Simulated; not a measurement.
# HfB2: valence-band photoemission, part 3 of 3

Wanted: projected DOS of HfB2, weighted into photoemission and X-ray emission spectra, at several levels of theory.

DFT, PBE, plane-wave PAW, default files, scalar-relativistic (the session's first sound run).

So far. Step 4 (With PBEsol): Of the bands kept, 2 cross the Fermi level on this path. Step 5 (With LDA): Of the bands kept, 2 cross the Fermi level on this path.

### 6. Other settings

This step: DFT, PBEsol, plane-wave PAW, default files, scalar-relativistic; changed: scf.mixing.algorithm = "anderson", scf.mixing.beta = 0.2, hamiltonian.xc = "pbesol".

Some settings are changed to see whether the read-outs move.

input.yaml reads:

```yaml
crystal:
  lattice:
    - [3.14, 0.0, 0.0]
    - [-1.57, 2.7193197679, 0.0]
    - [0.0, 0.0, 3.48]
  atoms:
    - { symbol: Hf, position: [0.0, 0.0, 0.0] }
    - { symbol: B, position: [0.6666666667, 0.3333333333, 0.5] }
    - { symbol: B, position: [0.3333333333, 0.6666666667, 0.5] }
kpoints:
  mp_grid: { grid: [12, 12, 10] }
scf:
  occupations: { method: fermi_dirac, width: 0.05 }
  n_extra_bands: 10
  mixing: { algorithm: anderson, beta: 0.2 }
hamiltonian:
  xc: pbesol
  pseudopotentials: { kind: paw }
output:
  forces: true
  stress: true
  dos:
    projected: true
    de: 0.05
    e_range: [-30, 12]
    nscf_kmesh: { grid: [24, 24, 18] }
```

The run is started by

```bash
$ dft run input.yaml --threads 2 --pin off --max-ram 4096MiB --backend cpu --events-out ev --progress --plain --runs-dir out
```

Numbers of over 12 decimals in the logs are rounded to 6 here.

What it wrote:

```text
[...]
Crystal: 3 atoms, lattice volume = 29.715 Å³
Basis set: ecut = 420 eV, 563 PW (Γ), exchange–correlation on 48×48×48 points (8 copies of the dense FFT grid, shifted against one another)
Bands: 26, of which v1, the nominal top of the filled ones, is band 16 counted from 1 (15 counted from 0)
Symmetry: 24 space group operations
[...]
k-points: 114 of 1440
[...]
SCF iter   1: F=—  HF=-15906.606375 eV  |F-HF|=—  |Δ(HF+E_count)|=         —  Δρ=5.83e-3  dr2=1.79e-2  ethr=1.77e-3  ⟨swp⟩=5.0  Hψ=11869  notcnv=0  defer=81
[...]
SCF iter   8: F=-15906.600332 eV  HF=-15906.600332 eV  |F-HF|=8.08e-10  |Δ(HF+E_count)|=   7.68e-8  Δρ=1.10e-5  dr2=1.09e-8  ethr=3.13e-10  ⟨swp⟩=4.3  Hψ=8887  notcnv=0
SCF 1 converged in 8 iterations: F = -15906.600332 eV  dr2 = 1.09e-8
[...]
SCF converged after 8 iterations
Stability not checked: this state was not tested for a lower state beside it, because the mixer in use, unlike msr1, does not test its closes by its own steps (another_mixer; see scf.mixing.algorithm and scf.lower_state_search)
Free energy (F): -15906.600332 eV
[...]
Internal energy: -15906.597639 eV  (E = F + TS)
E sigma→0 (E₀):  -15906.598986 eV
Entropy (-TS):   -0.002693 eV (-0.898 meV/atom)
Fermi energy:    20.507674 eV
[...]
--- Stress (GPa, compression-positive) ---
       -3.900875      -0.000000       0.000000
        0.000000      -3.900875       0.000000
        0.000000       0.000000      -5.269504
  P = ⅓ Tr σ = -4.3571 GPa (-43.571 kbar)
--- Band table (eV; the first three rows and the last of 114) ---
  k-point 0: bands = [... 12 lower, 17.3351, 17.4844, 17.4844, 17.6783, 24.3500, 24.3500, 25.0159, 25.0159, ... 6 higher]
  k-point 1: bands = [... 12 lower, 16.2209, 17.5878, 17.5878, 18.7353, 23.3331, 23.3331, 24.6768, 24.6768, ... 6 higher]
  k-point 2: bands = [... 12 lower, 14.9124, 17.8913, 17.8913, 19.9204, 22.2011, 22.2011, 23.8281, 23.8281, ... 6 higher]
  k-point 113: bands = [... 12 lower, 11.3190, 14.9013, 17.2259, 17.2259, 24.7702, 25.7613, 27.2958, 27.2958, ... 6 higher]
```

Elapsed: 4.9 s, on 2 threads of Intel Xeon 6975P-C (Granite Rapids), shared host; peak memory 0.53 GiB.

This step gave:

| Property | Result |
| --- | --- |
| free energy | -15906.6003 eV |
| energy at zero smearing | -15906.5990 eV |
| smearing term TS | 0.002693 eV |
| Fermi energy | 20.51 eV |
| pressure | -4.357 GPa |
| DOS at the Fermi level | 0.2619 states/eV/cell |

Maxima picked by a test of local sharpness, so broad peaks and shoulders can be missing; peaks within 0.45 eV of a curve's cut are left out. Valence peaks, by row:

```
photon energy (eV)  binding energy (eV)  height (% of the maximum within 13 eV)  main shell  its share (%)
              21.2                 7.65                                   25.45        B 2p          54.61
              21.2                  6.3                                   30.75        B 2p             60
              21.2                 3.75                                     100        B 2p          55.47
              21.2                  2.9                                    76.3       Hf 5d          52.16
               100                11.75                                     100       Hf 4f          99.44
              1254                11.75                                     100       Hf 4f          99.95
              1487                11.75                                     100       Hf 4f          99.94
              5415                11.75                                     100       Hf 4f          99.67
```

Spectra as before, but with a recipe of its own (widths, and in some runs the light), which changes peak heights and what is resolved: Gaussian 0.3 eV, Lorentzian 0.1 eV plus 0 times the binding energy, linear light, analyser at 0°, Fermi edge at 300 K; some photon energies differ too.

Side by side:

| quantity | this run | base run | difference |
| --- | --- | --- | --- |
| DOS at the Fermi level (states/eV/cell) | 0.2619 | 0.2638 | -0.00190 |

### 7. Other settings

This step: DFT, PBE, plane-wave PAW, default files, scalar-relativistic; changed: scf.mixing.preconditioner = "resta", kpoints.mp_grid.grid = [15, 15, 12].

Some settings are changed to see whether the read-outs move.

input.yaml, as its differences from that of step 6:

```diff
@@ -10,3 +10,3 @@
 kpoints:
-  mp_grid: { grid: [12, 12, 10] }
+  mp_grid: { grid: [15, 15, 12] }
 scf:
@@ -14,5 +14,5 @@
   n_extra_bands: 10
-  mixing: { algorithm: anderson, beta: 0.2 }
+  mixing: { preconditioner: resta }
 hamiltonian:
-  xc: pbesol
+  xc: pbe
   pseudopotentials: { kind: paw }
```

What it wrote:

```text
[...]
Crystal: 3 atoms, lattice volume = 29.715 Å³
Basis set: ecut = 420 eV, 563 PW (Γ), exchange–correlation on 48×48×48 points (8 copies of the dense FFT grid, shifted against one another)
Bands: 26, of which v1, the nominal top of the filled ones, is band 16 counted from 1 (15 counted from 0)
Symmetry: 24 space group operations
[...]
k-points: 189 of 2700
[...]
SCF iter   1: F=—  HF=-16036.216037 eV  |F-HF|=—  |Δ(HF+E_count)|=         —  Δρ=1.76e-3  dr2=1.42e-3  ethr=1.77e-3  ⟨swp⟩=5.0  Hψ=19592  notcnv=0  defer=158
[...]
SCF iter   6: F=-16036.215317 eV  HF=-16036.215317 eV  |F-HF|=1.26e-9  |Δ(HF+E_count)|=   8.02e-8  Δρ=4.12e-6  dr2=1.61e-9  ethr=3.13e-10  ⟨swp⟩=7.7  Hψ=20430  notcnv=0
SCF 1 converged in 6 iterations: F = -16036.215317 eV  dr2 = 1.61e-9
[...]
SCF converged after 6 iterations
Free energy (F): -16036.215317 eV
[...]
Internal energy: -16036.213465 eV  (E = F + TS)
E sigma→0 (E₀):  -16036.214391 eV
Entropy (-TS):   -0.001852 eV (-0.617 meV/atom)
Fermi energy:    20.544097 eV
[...]
--- Stress (GPa, compression-positive) ---
        1.354689       0.000000       0.000000
       -0.000000       1.354689       0.000000
        0.000000       0.000000       1.334203
  P = ⅓ Tr σ = 1.3479 GPa (13.479 kbar)
--- Band table (eV; the first three rows and the last of 189) ---
  k-point 0: bands = [... 12 lower, 17.4987, 17.5978, 17.5978, 17.7687, 24.5133, 24.5133, 25.1428, 25.1428, ... 6 higher]
  k-point 1: bands = [... 12 lower, 16.5610, 17.6693, 17.6693, 18.6672, 23.6929, 23.6929, 24.9046, 24.9046, ... 6 higher]
  k-point 2: bands = [... 12 lower, 15.4701, 17.8805, 17.8805, 19.6652, 22.7002, 22.7002, 24.2784, 24.2784, ... 6 higher]
  k-point 188: bands = [... 12 lower, 11.4042, 15.0058, 17.3404, 17.3404, 24.9607, 25.9252, 27.4139, 27.4139, ... 6 higher]
```

The job ended after 5.3 s (2 threads; peak memory 0.51 GiB).

Numbers from this step:

| Quantity | Value |
| --- | --- |
| free energy | -16036.2153 eV |
| energy at zero smearing | -16036.2144 eV |
| smearing term TS | 0.001852 eV |
| Fermi energy | 20.54 eV |
| pressure | 1.348 GPa |
| DOS at the Fermi level | 0.2639 states/eV/cell |

This run's widths, added to any smearing of the DOS itself: Gaussian 0.1 eV, Lorentzian 0.1 eV. Intensity against binding energy, zero at the Fermi level; values in % of the maximum within 13 eV:

```csv
binding energy (eV),21.2 eV,100 eV,1486.7 eV,8047.8 eV
-1.0,0.400,0.00379,0.00358,0.00999
-0.5,0.694,0.00477,0.00460,0.0161
0.0,7.20,0.0212,0.0233,0.151
0.5,12.1,0.0335,0.0379,0.257
1.0,25.8,0.0684,0.0768,0.540
1.5,38.2,0.102,0.111,0.785
2.0,50.0,0.135,0.141,1.01
2.5,56.6,0.160,0.151,1.07
3.0,72.5,0.231,0.159,1.12
3.5,65.5,0.228,0.136,0.941
4.0,74.9,0.264,0.155,1.09
4.5,46.5,0.185,0.0957,0.644
5.0,38.7,0.168,0.0808,0.519
5.5,36.2,0.169,0.0725,0.460
6.0,22.6,0.119,0.0556,0.320
6.5,24.1,0.139,0.0643,0.367
7.0,19.8,0.133,0.0612,0.304
7.5,19.9,0.153,0.0681,0.300
8.0,20.2,0.172,0.0789,0.317
8.5,16.9,0.168,0.0838,0.286
9.0,8.52,0.132,0.0794,0.181
9.5,11.1,0.173,0.116,0.268
10.0,21.1,0.308,0.204,0.514
10.5,23.2,0.474,0.346,0.725
11.0,-,0.912,0.786,1.06
11.5,-,6.59,6.49,6.66
12.0,-,15.4,15.3,15.4
12.5,-,0.952,0.897,1.01
13.0,-,0.337,0.300,0.392
13.5,-,0.169,0.149,0.208
14.0,-,0.0889,0.0869,0.0926
14.5,-,0.0586,0.0576,0.0602
15.0,-,0.0417,0.0411,0.0429
```

Spectra as before, but with a recipe of its own (widths, and in some runs the light), which changes peak heights and what is resolved: Gaussian 0.1 eV, Lorentzian 0.1 eV plus 0 times the binding energy, unpolarised light, analyser at 45°, Fermi edge at 300 K; some photon energies differ too.

Side by side:

```
                               quantity  this run  base run  difference
DOS at the Fermi level (states/eV/cell)    0.2639    0.2638      1.0e-4
```

The free energy moves by 0.5 meV an atom against the base run, the DOS at the Fermi level from 0.26 to 0.26 states/eV.

### 8. Outcome

| Property | Result |
| --- | --- |
| least gap on the mesh and the path | under 0.05 eV or none |
| strongest listed peak within 13 eV of the zero, at 1486.7 eV | 11.8 eV binding, mostly Hf 4f |
| strongest listed peak within 13 eV of the zero, at 21.2 eV | 3.8 eV binding, mostly Hf 5d |
| Hf 5d centre of the filled part | -4.42 eV (3.0 states an atom) |
| Hf 4f centre of the filled part | -11.78 eV (14.0 states an atom) |
| PBE (5.2 s on 2 threads) | no clear gap, highest Al Kα peak within 13 eV at 11.8 eV (Hf 4f) |
| spin–orbit (49 s on 2 threads) | no clear gap, highest Al Kα peak within 13 eV at 10.9 eV (Hf 4f) |
| PBEsol (5.3 s on 2 threads) | no clear gap, highest Al Kα peak within 13 eV at 11.8 eV (Hf 4f) |
| LDA (5.2 s on 2 threads) | no clear gap, highest Al Kα peak within 13 eV at 11.8 eV (Hf 4f) |
| other settings (4.9 s on 2 threads) | no clear gap, highest Al Kα peak within 13 eV at 11.8 eV (Hf 4f) |
| other settings #2 (5.3 s on 2 threads) | no clear gap, highest Al Kα peak within 13 eV at 11.8 eV (Hf 4f) |

**Reading.** HfB2 is without a gap at the base level, and its valence spectrum changes with photon energy as the shells' cross sections do. At 21.2 eV the valence spectrum has its highest listed peaks within 10.2 eV at 3.0 eV (Hf 5d), 3.8 eV (Hf 5d) and 6.3 eV (mixed, B 2p leading). At 1486.7 eV the valence spectrum has its highest listed peak within 13 eV at 11.8 eV (Hf 4f). The shell named is the one with most of the intensity, cross sections included, not always the one with most states there. At 21.2 eV the area is led by Hf 5d (60 %), at 9251.7 eV by Hf 4f (77 %), a shell that the model's window at 21.2 eV leaves out. Kohn–Sham levels aren't quasiparticle energies, so peak positions are approximate. Semilocal functionals underbind filled localised shells, so the Hf 4f peak should lie deeper in a measurement, and spin–orbit coupling splits d and f lines of heavy atoms. Each run has its own recipe for the spectra (widths, photon energies, in some runs the light), so peak heights and places can differ between runs for that reason too.

[Logs are printed without paths, hosts, clocks, repeated set-up lines and the standing remarks that a program may print on its own settings, such as how far it seeks lower states.]

[Hosts, paths, dates, database ids (printed as entryN), source tags and the programs' standing remarks are cut or masked in the printed files.]

[Maps of the electrostatic potential energy from the program leave out the sawtooth potential of an applied field or a dipole correction, so their vacuum need not be flat; work functions include it.]

[Peak lists hold at most the 14 tallest peaks of each spectrum; further lines can be left out.]
